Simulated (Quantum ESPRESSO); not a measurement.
# NiSb: valence-band photoemission, part 2 of 2

Wanted: projected DOS of NiSb, weighted into photoemission and X-ray emission spectra, at several levels of theory.

Quantum ESPRESSO 7.5; DFT, PBE, plane waves, ultrasoft GBRV pseudopotentials, scalar-relativistic (the session's first sound run).

So far. Step 6 (With spin–orbit coupling: self-consistent run): The run ends at a pressure of 4.38 GPa. Step 8 (Antiparallel moments: self-consistent run): The run ends at a pressure of 2.05 GPa, with forces up to 7.4e-4 eV/Å.

The database entry behind the starting cell differs from later determinations by our own check (c about 0.3 % short), so it need not match the best structure at ambient conditions.

### 11. Antiparallel moments: bands

Input file bands.in:

```
&control
  calculation = 'bands'
  prefix = 'pes'
  outdir = './tmp'
  pseudo_dir = './pp'
  verbosity = 'high'
/
&system
  ibrav = 0
  nat = 4
  ntyp = 3
  ecutwfc = 40.0
  ecutrho = 200.0
  occupations = 'smearing'
  nbnd = 46
  smearing = 'fd'
  degauss = 0.00367
  nspin = 2
  starting_magnetization(2) = 0.056
  starting_magnetization(3) = -0.056
/
&electrons
  conv_thr = 2.4e-08
  mixing_beta = 0.3
  electron_maxstep = 120
  diago_full_acc = .true.
/
ATOMIC_SPECIES
Sb 121.7600 sb_pbe_v1.4.uspp.F.UPF
Ni 58.6934 ni_pbe_v1.4.uspp.F.UPF
Ni1 58.6934 ni_pbe_v1.4.uspp.F.UPF
CELL_PARAMETERS angstrom
 3.928000000 0.000000000 0.000000000
 -1.964000000 3.401747786 0.000000000
 0.000000000 0.000000000 5.120000000
ATOMIC_POSITIONS crystal
Sb 0.666666667 0.333333333 0.750000000
Sb 0.333333333 0.666666667 0.250000000
Ni 0.000000000 0.000000000 0.500000000
Ni1 0.000000000 0.000000000 0.000000000
K_POINTS crystal
93
 0.00000000 0.00000000 0.00000000 1
 0.05000000 0.00000000 0.00000000 1
 0.10000000 0.00000000 0.00000000 1
 0.15000000 0.00000000 0.00000000 1
 0.20000000 0.00000000 0.00000000 1
 0.25000000 0.00000000 0.00000000 1
 ! [... 85 more points ...]
 0.33333300 0.33333300 0.05000000 1
 0.33333300 0.33333300 0.00000000 1
```

Launch:

```
$ OMP_NUM_THREADS=1 mpirun -n 4 pw.x -nk 4 -in bands.in > bands.out
```

The job ended after 45 s (4 MPI ranks of Arm Neoverse V1, shared host; 3 min of CPU time).

Electronic bands along the path, in eV, zero at the Fermi level; # counts the bands kept:

| point | up #13 | up #14 | up #15 | up #16 | down #13 | down #14 | down #15 | down #16 |
| --- | --- | --- | --- | --- | --- | --- | --- | --- |
| Γ | -0.04 | 0.55 | 0.55 | 2.47 | -0.04 | 0.55 | 0.55 | 2.47 |
| halfway | -1.34 | -1.00 | -0.35 | 0.83 | -1.34 | -1.00 | -0.35 | 0.83 |
| M | -1.61 | -1.41 | -1.34 | -0.36 | -1.61 | -1.41 | -1.34 | -0.36 |
| halfway | -1.52 | -1.40 | -1.35 | 0.12 | -1.52 | -1.40 | -1.35 | 0.12 |
| K | -1.38 | -1.38 | -0.62 | -0.62 | -1.38 | -1.38 | -0.62 | -0.62 |
| halfway | -1.35 | -1.27 | -0.42 | 1.79 | -1.35 | -1.27 | -0.42 | 1.79 |
| Γ | -0.04 | 0.55 | 0.55 | 2.47 | -0.04 | 0.55 | 0.55 | 2.47 |
| halfway | -0.29 | 1.17 | 1.17 | 2.43 | -0.29 | 1.17 | 1.17 | 2.43 |
| A | 0.22 | 0.22 | 2.07 | 2.07 | 0.22 | 0.22 | 2.07 | 2.07 |
| halfway | -0.72 | -0.72 | 0.92 | 0.92 | -0.72 | -0.72 | 0.92 | 0.92 |
| L | -1.83 | -1.83 | 0.18 | 0.18 | -1.83 | -1.83 | 0.18 | 0.18 |
| halfway | -1.68 | -1.68 | -0.81 | -0.81 | -1.68 | -1.68 | -0.81 | -0.81 |
| H | -1.42 | -1.42 | -1.30 | -1.30 | -1.42 | -1.42 | -1.30 | -1.30 |
| halfway | -0.77 | -0.77 | -0.37 | -0.37 | -0.77 | -0.77 | -0.37 | -0.37 |
| A | 0.22 | 0.22 | 2.07 | 2.07 | 0.22 | 0.22 | 2.07 | 2.07 |
| jump to L | -1.83 | -1.83 | 0.18 | 0.18 | -1.83 | -1.83 | 0.18 | 0.18 |
| halfway | -1.66 | -1.52 | -0.99 | 0.35 | -1.66 | -1.52 | -0.99 | 0.35 |
| M | -1.61 | -1.41 | -1.34 | -0.36 | -1.61 | -1.41 | -1.34 | -0.36 |
| jump to H | -1.42 | -1.42 | -1.30 | -1.30 | -1.42 | -1.42 | -1.30 | -1.30 |
| halfway | -1.42 | -1.42 | -1.07 | -1.07 | -1.42 | -1.42 | -1.07 | -1.07 |
| K | -1.38 | -1.38 | -0.62 | -0.62 | -1.38 | -1.38 | -0.62 | -0.62 |

Of the bands kept, 8 cross the Fermi level on this path, both spins counted.

### 12. With PBEsol: self-consistent run

This step: DFT, PBEsol, plane waves, ultrasoft GBRV pseudopotentials, scalar-relativistic (Quantum ESPRESSO 7.5).

The run is repeated with PBEsol on the same cell, to see how much the levels hang on the functional.

Input file scf.in:

```
&control
  calculation = 'scf'
  prefix = 'pes'
  outdir = './tmp'
  pseudo_dir = './pp'
  tprnfor = .true.
  tstress = .true.
/
&system
  ibrav = 0
  nat = 4
  ntyp = 2
  ecutwfc = 40.0
  ecutrho = 200.0
  occupations = 'smearing'
  nbnd = 46
  smearing = 'fd'
  degauss = 0.00367
  nspin = 2
  starting_magnetization(2) = 0.056
/
&electrons
  conv_thr = 2.4e-08
  mixing_beta = 0.3
  electron_maxstep = 120
/
ATOMIC_SPECIES
Sb 121.7600 sb_pbesol_v1.4.uspp.F.UPF
Ni 58.6934 ni_pbesol_v1.4.uspp.F.UPF
CELL_PARAMETERS angstrom
 3.928000000 0.000000000 0.000000000
 -1.964000000 3.401747786 0.000000000
 0.000000000 0.000000000 5.120000000
ATOMIC_POSITIONS crystal
Sb 0.666666667 0.333333333 0.750000000
Sb 0.333333333 0.666666667 0.250000000
Ni 0.000000000 0.000000000 0.500000000
Ni 0.000000000 0.000000000 0.000000000
K_POINTS automatic
12 12 8 0 0 0
```

Launch:

```
$ OMP_NUM_THREADS=1 mpirun -n 4 pw.x -nk 4 -in scf.in > scf.out
```

Run time: 1.9 min. Hardware: 4 MPI ranks.

Numbers from this step:

```
free energy  : -14360.2412 eV
Fermi energy : 15.21 eV
pressure     : -4.038 GPa
```

The run ends at a pressure of -4.04 GPa.

### 13. With PBEsol: levels for the DOS

Input file nscf.in:

```
&control
  calculation = 'nscf'
  prefix = 'pes'
  outdir = './tmp'
  pseudo_dir = './pp'
  verbosity = 'high'
/
&system
  ibrav = 0
  nat = 4
  ntyp = 2
  ecutwfc = 40.0
  ecutrho = 200.0
  occupations = 'smearing'
  nbnd = 46
  smearing = 'fd'
  degauss = 0.00367
  nspin = 2
  starting_magnetization(2) = 0.056
/
&electrons
  conv_thr = 2.4e-08
  mixing_beta = 0.3
  electron_maxstep = 120
  diago_full_acc = .true.
/
ATOMIC_SPECIES
Sb 121.7600 sb_pbesol_v1.4.uspp.F.UPF
Ni 58.6934 ni_pbesol_v1.4.uspp.F.UPF
CELL_PARAMETERS angstrom
 3.928000000 0.000000000 0.000000000
 -1.964000000 3.401747786 0.000000000
 0.000000000 0.000000000 5.120000000
ATOMIC_POSITIONS crystal
Sb 0.666666667 0.333333333 0.750000000
Sb 0.333333333 0.666666667 0.250000000
Ni 0.000000000 0.000000000 0.500000000
Ni 0.000000000 0.000000000 0.000000000
K_POINTS automatic
18 18 10 0 0 0
```

Launch:

```
$ OMP_NUM_THREADS=1 mpirun -n 4 pw.x -nk 4 -in nscf.in > nscf.out
```

Run time: 1.7 min. Hardware: 4 MPI ranks.

Numbers from this step:

| Quantity | Value |
| --- | --- |
| Fermi energy | 15.19 eV |

### 14. Projected DOS and spectra

Input file projwfc.in:

```
&projwfc
  prefix = 'pes'
  outdir = './tmp'
  filpdos = 'pes'
  ngauss = 0
  degauss = 0.00735
  DeltaE = 0.05
  Emin = -20.81
  Emax = 27.19
/
```

Launch:

```
$ OMP_NUM_THREADS=1 mpirun -n 4 projwfc.x -nk 4 -in projwfc.in > projwfc.out
```

Wall time 5.3 s (4 MPI ranks); 23 s of CPU time.

Numbers from this step:

```yaml
share_of_occupied_states_in_no_projected_shell: 0.0067 of the occupied states in the window
dos_at_the_fermi_level: 2.044 states/eV/cell
```

The two runs compared:

| quantity | this run | base run | difference |
| --- | --- | --- | --- |
| DOS at the Fermi level (states/eV/cell) | 2.0436 | 2.0065 | 0.0371 |

### 15. With PBEsol: bands

bands.in: that of step 11 with these lines changed.

```diff
@@ -10,3 +10,3 @@
   nat = 4
-  ntyp = 3
+  ntyp = 2
   ecutwfc = 40.0
@@ -19,3 +19,2 @@
   starting_magnetization(2) = 0.056
-  starting_magnetization(3) = -0.056
 /
@@ -28,5 +27,4 @@
 ATOMIC_SPECIES
-Sb 121.7600 sb_pbe_v1.4.uspp.F.UPF
-Ni 58.6934 ni_pbe_v1.4.uspp.F.UPF
-Ni1 58.6934 ni_pbe_v1.4.uspp.F.UPF
+Sb 121.7600 sb_pbesol_v1.4.uspp.F.UPF
+Ni 58.6934 ni_pbesol_v1.4.uspp.F.UPF
 CELL_PARAMETERS angstrom
@@ -39,3 +37,3 @@
 Ni 0.000000000 0.000000000 0.500000000
-Ni1 0.000000000 0.000000000 0.000000000
+Ni 0.000000000 0.000000000 0.000000000
 K_POINTS crystal
```

Launch:

```
$ OMP_NUM_THREADS=1 mpirun -n 4 pw.x -nk 4 -in bands.in > bands.out
```

It took 44 s on 4 MPI ranks; 2.9 min of CPU time.

Electronic bands along the path, in eV, zero at the Fermi level; # counts the bands kept:

| point | up #13 | up #14 | up #15 | up #16 | down #13 | down #14 | down #15 | down #16 |
| --- | --- | --- | --- | --- | --- | --- | --- | --- |
| Γ | -0.03 | 0.55 | 0.55 | 2.48 | -0.03 | 0.55 | 0.55 | 2.48 |
| halfway | -1.34 | -1.00 | -0.34 | 0.82 | -1.34 | -1.00 | -0.34 | 0.82 |
| M | -1.61 | -1.41 | -1.33 | -0.37 | -1.61 | -1.41 | -1.33 | -0.37 |
| halfway | -1.52 | -1.40 | -1.34 | 0.11 | -1.52 | -1.40 | -1.34 | 0.11 |
| K | -1.37 | -1.37 | -0.62 | -0.62 | -1.37 | -1.37 | -0.62 | -0.62 |
| halfway | -1.34 | -1.27 | -0.41 | 1.79 | -1.34 | -1.27 | -0.41 | 1.79 |
| Γ | -0.03 | 0.55 | 0.55 | 2.48 | -0.03 | 0.55 | 0.55 | 2.48 |
| halfway | -0.29 | 1.17 | 1.17 | 2.44 | -0.29 | 1.17 | 1.17 | 2.44 |
| A | 0.21 | 0.21 | 2.07 | 2.07 | 0.21 | 0.21 | 2.07 | 2.07 |
| halfway | -0.72 | -0.72 | 0.92 | 0.92 | -0.72 | -0.72 | 0.92 | 0.92 |
| L | -1.82 | -1.82 | 0.18 | 0.18 | -1.82 | -1.82 | 0.18 | 0.18 |
| halfway | -1.67 | -1.67 | -0.81 | -0.81 | -1.67 | -1.67 | -0.81 | -0.81 |
| H | -1.43 | -1.43 | -1.29 | -1.29 | -1.43 | -1.43 | -1.29 | -1.29 |
| halfway | -0.77 | -0.77 | -0.37 | -0.37 | -0.77 | -0.77 | -0.37 | -0.37 |
| A | 0.21 | 0.21 | 2.07 | 2.07 | 0.21 | 0.21 | 2.07 | 2.07 |
| jump to L | -1.82 | -1.82 | 0.18 | 0.18 | -1.82 | -1.82 | 0.18 | 0.18 |
| halfway | -1.65 | -1.52 | -0.98 | 0.35 | -1.65 | -1.52 | -0.98 | 0.35 |
| M | -1.61 | -1.41 | -1.33 | -0.37 | -1.61 | -1.41 | -1.33 | -0.37 |
| jump to H | -1.43 | -1.43 | -1.29 | -1.29 | -1.43 | -1.43 | -1.29 | -1.29 |
| halfway | -1.42 | -1.42 | -1.07 | -1.07 | -1.42 | -1.42 | -1.07 | -1.07 |
| K | -1.37 | -1.37 | -0.62 | -0.62 | -1.37 | -1.37 | -0.62 | -0.62 |

Of the bands kept, 8 cross the Fermi level on this path, both spins counted.

### 16. Another try: self-consistent run

In this try the input is made faulty on purpose, to show what that does.

This step: DFT, PBE, plane waves, ultrasoft GBRV pseudopotentials, scalar-relativistic; changed: electron_maxstep = 2 (Quantum ESPRESSO 7.5).

scf.in: that of step 12 with these lines changed.

```diff
@@ -24,7 +24,7 @@
   mixing_beta = 0.3
-  electron_maxstep = 120
+  electron_maxstep = 2
 /
 ATOMIC_SPECIES
-Sb 121.7600 sb_pbesol_v1.4.uspp.F.UPF
-Ni 58.6934 ni_pbesol_v1.4.uspp.F.UPF
+Sb 121.7600 sb_pbe_v1.4.uspp.F.UPF
+Ni 58.6934 ni_pbe_v1.4.uspp.F.UPF
 CELL_PARAMETERS angstrom
```

Launch:

```
$ OMP_NUM_THREADS=1 mpirun -n 4 pw.x -nk 4 -in scf.in > scf.out
```

Run time: 24 s. Hardware: 4 MPI ranks.

The fault put into the input: too few SCF iterations (electron_maxstep = 2).

### 17. Other settings: self-consistent run

Against step 2, at the same geometry, the density grid changes.

This step: DFT, PBE, plane waves, ultrasoft GBRV pseudopotentials, scalar-relativistic; changed: ecutrho = 160.0 (Quantum ESPRESSO 7.5).

Other settings are tried.

scf.in: that of step 16 with these lines changed.

```diff
@@ -13,3 +13,3 @@
   ecutwfc = 40.0
-  ecutrho = 200.0
+  ecutrho = 160.0
   occupations = 'smearing'
@@ -24,3 +24,3 @@
   mixing_beta = 0.3
-  electron_maxstep = 2
+  electron_maxstep = 120
 /
```

Elapsed: 1.9 min, on 4 MPI ranks.

Residual by cycle:

cycle, log10 residual and a bar from the least value:
```
        1        3.1 ##############################
        2        2.6 #############################
        4        2.0 ###########################
        5        1.8 ##########################
        6        0.4 ######################
        8       -0.1 #####################
        9       -0.4 ####################
       11       -1.5 #################
       12       -1.8 ################
       13       -3.1 ############
       15       -5.0 #######
       16       -7.5
```

The run finished with changed settings (ecutrho = 160.0); it serves as a test.

### 18. Other settings: levels for the DOS

nscf.in: that of step 13 with these lines changed.

```diff
@@ -12,3 +12,3 @@
   ecutwfc = 40.0
-  ecutrho = 200.0
+  ecutrho = 160.0
   occupations = 'smearing'
@@ -27,4 +27,4 @@
 ATOMIC_SPECIES
-Sb 121.7600 sb_pbesol_v1.4.uspp.F.UPF
-Ni 58.6934 ni_pbesol_v1.4.uspp.F.UPF
+Sb 121.7600 sb_pbe_v1.4.uspp.F.UPF
+Ni 58.6934 ni_pbe_v1.4.uspp.F.UPF
 CELL_PARAMETERS angstrom
```

Launch:

```
$ OMP_NUM_THREADS=1 mpirun -n 4 pw.x -nk 4 -in nscf.in > nscf.out
```

It took 1.7 min on 4 MPI ranks.

The run finished with changed settings (ecutrho = 160.0); it serves as a test.

### 19. Projected DOS and spectra

projwfc.in: that of step 14 with these lines changed.

```diff
@@ -7,4 +7,4 @@
   DeltaE = 0.05
-  Emin = -20.81
-  Emax = 27.19
+  Emin = -20.63
+  Emax = 27.37
 /
```

Launch:

```
$ OMP_NUM_THREADS=1 mpirun -n 4 projwfc.x -nk 4 -in projwfc.in > projwfc.out
```

Run time: 5.3 s. Hardware: 4 MPI ranks; 23 s of CPU time.

The run finished with changed settings (ecutrho = 160.0); it serves as a test.

The two runs compared:

| quantity | this run | sound run | difference |
| --- | --- | --- | --- |
| DOS at the Fermi level (states/eV/cell) | 2.0045 | 2.0065 | -0.00200 |

### 20. What came out

```
least gap on the mesh and the path                           : under 0.05 eV or none
strongest listed peak within 13 eV of the zero, at 1486.7 eV : 2.0 eV binding, mostly Ni 3d
strongest listed peak within 13 eV of the zero, at 21.2 eV   : 2.8 eV binding, mostly Sb 5p
Ni 3d centre of the filled part                              : -2.24 eV (8.8 states an atom)
PBE                                                          : no clear gap, highest Al Kα peak within 13 eV at 2.0 eV (Ni 3d)
antiparallel start, ending at a net 0.0 μB                   : no clear gap, highest Al Kα peak within 13 eV at 2.0 eV (Ni 3d)
PBEsol                                                       : no clear gap, highest Al Kα peak within 13 eV at 2.0 eV (Ni 3d)
```

NiSb is without a gap at the base level, and its valence spectrum changes with photon energy as the shells' cross sections do. At 21.2 eV the valence spectrum has its highest listed peaks within 10.8 eV at 1.4 eV (Ni 3d), 2.0 eV (Ni 3d), 2.8 eV (Sb 5p), 3.5 eV (Sb 5p) and 5.4 eV (Sb 5p). At 1486.7 eV the valence spectrum has its highest listed peaks within 13 eV at 0.3 eV (Ni 3d), 1.5 eV (Ni 3d), 2.0 eV (Ni 3d) and 2.8 eV (Ni 3d), and the deeper Sb 4d line at 29.3 eV is higher still (without the spin–orbit splitting that a measurement shows). The shell named is the one with most of the intensity, cross sections included, not always the one with most states there. In the main run, from 1486.7 eV towards hard X-rays the Sb 5s share grows by 11 points, as its cross section falls more slowly with photon energy than those of the shells it gains on. At 21.2 eV the area is led by Sb 5p (61 %), at 5950 eV by Sb 4d (71 %), a shell that the model's window at 21.2 eV leaves out. Kohn–Sham levels aren't quasiparticle energies, so peak positions are approximate. Semilocal functionals underbind filled localised shells, so the Sb 4d peak should lie deeper in a measurement, and spin–orbit coupling splits d and f lines of heavy atoms. Each run has its own recipe for the spectra (widths, photon energies, in some runs the light), so peak heights and places can differ between runs for that reason too.

[Logs are printed without paths, hosts, clocks, repeated set-up lines and the standing remarks that a program may print on its own settings, such as how far it seeks lower states.]

[Hosts, paths, dates, database ids (printed as entryN), source tags and the programs' standing remarks are cut or masked in the printed files.]

[Maps of the electrostatic potential energy from the unnamed code leave out the sawtooth potential of an applied field or a dipole correction, so their vacuum need not be flat; work functions include it.]

[Peak lists hold at most the 14 tallest peaks of each spectrum; further lines can be left out.]
